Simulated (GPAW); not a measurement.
# Cost against accuracy in the optics of AlN, part 2 of 2

Settings are changed, step by step, from a base run on AlN. The cell comes from an older database entry, whose edges can differ from later determinations, mostly by under a per cent.

GPAW 26.7.0; DFT, LDA, plane-wave PAW (GPAW data sets), scalar-relativistic, RPA, optical limit.

So far, electronic dielectric constant ε∞, mean over x, y and z (by symmetry where fewer were run): step 4 (dielectric function, RPA) 4.37.

The database entry behind the starting cell differs from later determinations by our own check (inner coordinate u about 0.002 short), so it need not match the best structure at ambient conditions.

### 6. Tetrahedron sum (continued)

The runs together. Im ε against photon energy; read off at these points:

```
photon energy (eV)  base run  tetrahedron sum
              0.00         0                0
              0.50   0.00700          0.00565
              1.00    0.0144           0.0116
              1.50    0.0227           0.0182
              2.00    0.0327           0.0259
              2.50    0.0454           0.0353
              3.00    0.0631           0.0477
              3.50    0.0916           0.0652
              4.00     0.159           0.0926
              4.50     0.390            0.145
              5.00     0.857            0.332
              5.50      1.15             1.06
              6.00      2.84             2.04
              6.50      4.32             3.67
              7.00      6.07             5.38
              7.50      7.41             5.56
              7.85      8.37             5.43
              8.00      7.21             5.40
              8.50      7.00             5.38
              9.00      4.61             5.10
              9.50      4.07             4.28
             10.00      3.86             4.00
             10.50      3.92             3.53
             10.74      4.55             3.52
             11.00      3.60             3.35
             11.50      3.87             3.82
             12.00      4.00             4.16
             12.42      4.63             4.11
             12.50      4.47             3.98
             13.00      4.35             3.85
             13.50      3.56             3.55
             14.00      3.07             3.34
             14.50      3.14             2.92
```

ε∞ along x goes from 4.31 to 3.93 and the main peak goes from 7.82 to 7.55 eV, at about the same cost with the bands' step included (this step alone took 14 s, against 13 s). The two runs hold different numbers of directions, so their times don't compare closely.

### 7. Broadening, 0.5 eV

Only the lines' width or shape changes, not the transitions.

File df.py:

```python
from gpaw.response.df import DielectricFunction

df = DielectricFunction('full.gpw', frequencies={'type': 'nonlinear', 'domega0': 0.03, 'omega2': 8},
                        ecut=80,
                        eta=0.5,
                        nbands=30,
                        txt='df.txt')
for direction in ['x']:
    df.get_dielectric_function(xc='RPA', direction=direction, filename=f'df_{direction}.csv')
```

Launch:

```console
$ OMP_NUM_THREADS=1 python df.py
```

Numbers of over 12 decimals in the logs are rounded to 6 here.

What it wrote:

```text
Using integrator: PointIntegrator
NonLinearFrequencyDescriptor(from 0.000 to 47.253 eV, 458 points)
Nonperiodic BCs:  [False False False]
Using integrator: PointIntegrator
NonLinearFrequencyDescriptor(from 0.000 to 47.253 eV, 458 points)
Nonperiodic BCs:  [False False False]

Calculating chi0 body with:
    Ground state adapter containing:
    Number of spins: 1
    Number of kpoints: 864
    Number of irreducible kpoints: 100
    Number of completely occupied states: 8
    Number of partially occupied states: 8

    Linear response parametrization:
    q_c: [0.0, 0.0, 0.0]
[...]
Calculating chi0 optical extensions with:
    Ground state adapter containing:
    Number of spins: 1
    Number of kpoints: 864
    Number of irreducible kpoints: 100
    Number of completely occupied states: 8
    Number of partially occupied states: 8

    Linear response parametrization:
    Number of frequency points: 458
    Planewave cutoff: 80.0
    Number of bands: 30
    Number of planewaves: 67
    Broadening (eta): 0.5
Integrating chi0 head and wings.

Symmetries of q_c:
    Direct symmetries (Uq -> q): 6
    Indirect symmetries (TUq -> q): 6
In total 12 allowed symmetries.

100 groups of equivalent kpoints. 88.425926% reduction.

Integral kind: spectral function wings
```

The job ended after 12 s (1 thread of Arm Neoverse V1, shared host; peak memory 0.31 GiB).

This step gave:

| Item | Value |
| --- | --- |
| electronic dielectric constant ε∞ along x | 4.304 |
| main peak of Im epsilon, first axis | 7.772 eV |

The runs together. Table of Im ε by photon energy; read off at these points:

```
photon energy (eV)  base run  broadening, 0.5 eV
              0.00         0                   0
              0.50   0.00700              0.0231
              1.00    0.0144              0.0476
              1.50    0.0227              0.0750
              2.00    0.0327               0.108
              2.50    0.0454               0.149
              3.00    0.0631               0.206
              3.50    0.0916               0.292
              4.00     0.159               0.449
              4.50     0.390               0.742
              5.00     0.857                1.19
              5.50      1.15                1.74
              6.00      2.84                2.71
              6.50      4.32                4.01
              7.00      6.07                5.22
              7.50      7.41                6.07
              7.79      8.35                6.29
              7.85      8.37                6.27
              8.00      7.21                6.13
              8.50      7.00                5.58
              9.00      4.61                4.72
              9.50      4.07                4.18
             10.00      3.86                3.94
             10.50      3.92                3.90
             10.74      4.55                3.89
             11.00      3.60                3.79
             11.50      3.87                3.79
             12.00      4.00                3.90
             12.42      4.63                3.95
             12.50      4.47                3.94
             13.00      4.35                3.73
             13.50      3.56                3.35
             14.00      3.07                3.01
             14.50      3.14                2.72
```

ε∞ along x goes from 4.31 to 4.30 and the main peak goes from 7.82 to 7.77 eV, at about the same cost with the bands' step included (this step alone took 12 s, against 13 s). The two runs hold different numbers of directions, so their times don't compare closely.

### 8. Runs side by side

Missteps, static runs and runs along another axis are left out of this table.

Times include the step that made the bands; memory is that of the last step alone.

Times are for 1 thread of Arm Neoverse V1, shared host. The series side by side:

```
no.                       run  electronic dielectric constant ε∞ along x  main peak of Im epsilon, first axis (eV)     time  memory (GiB)
  1  dielectric function, RPA                                      4.314                                     7.823    100 s          0.31
  2           tetrahedron sum                                      3.931                                     7.547  1.7 min          0.31
  3        broadening, 0.5 eV                                      4.304                                     7.772     99 s          0.31
```

### 9. What came out

| Item | Value |
| --- | --- |
| electronic dielectric constant ε∞, mean over x, y and z (by symmetry where fewer were run) (RPA) | 4.37 |
| main peak of Im epsilon, first axis | 7.82 eV |

**Reading.** ε∞ moves most in “tetrahedron sum, E ∥ x” (-9 %) and “local-field cutoff, 130 eV, E ∥ z” (-1 %). It changes by under 1 % in “broadening, 0.5 eV, E ∥ x”. On the mesh the gap is 4.18 eV and the least direct gap 4.18 eV. Across the runs of step 8 the electronic dielectric constant ε∞ along x runs from 3.93 (tetrahedron sum) to 4.31 (dielectric function, RPA). Excitons and phonon-assisted transitions are missing; LDA gaps are as a rule too small, which pulls the onset down and ε∞ up. The sum runs over mesh points, so small or evenly spaced maxima can still be ripples of the mesh.

[Machine, clock and banner lines and Python warnings are left out of the logs.]

[Logs are printed without paths, hosts, clocks, repeated set-up lines and the standing remarks that a program may print on its own settings, such as how far it seeks lower states.]

[Hosts, paths, dates, database ids (printed as entryN), source tags and the programs' standing remarks are cut or masked in the printed files.]
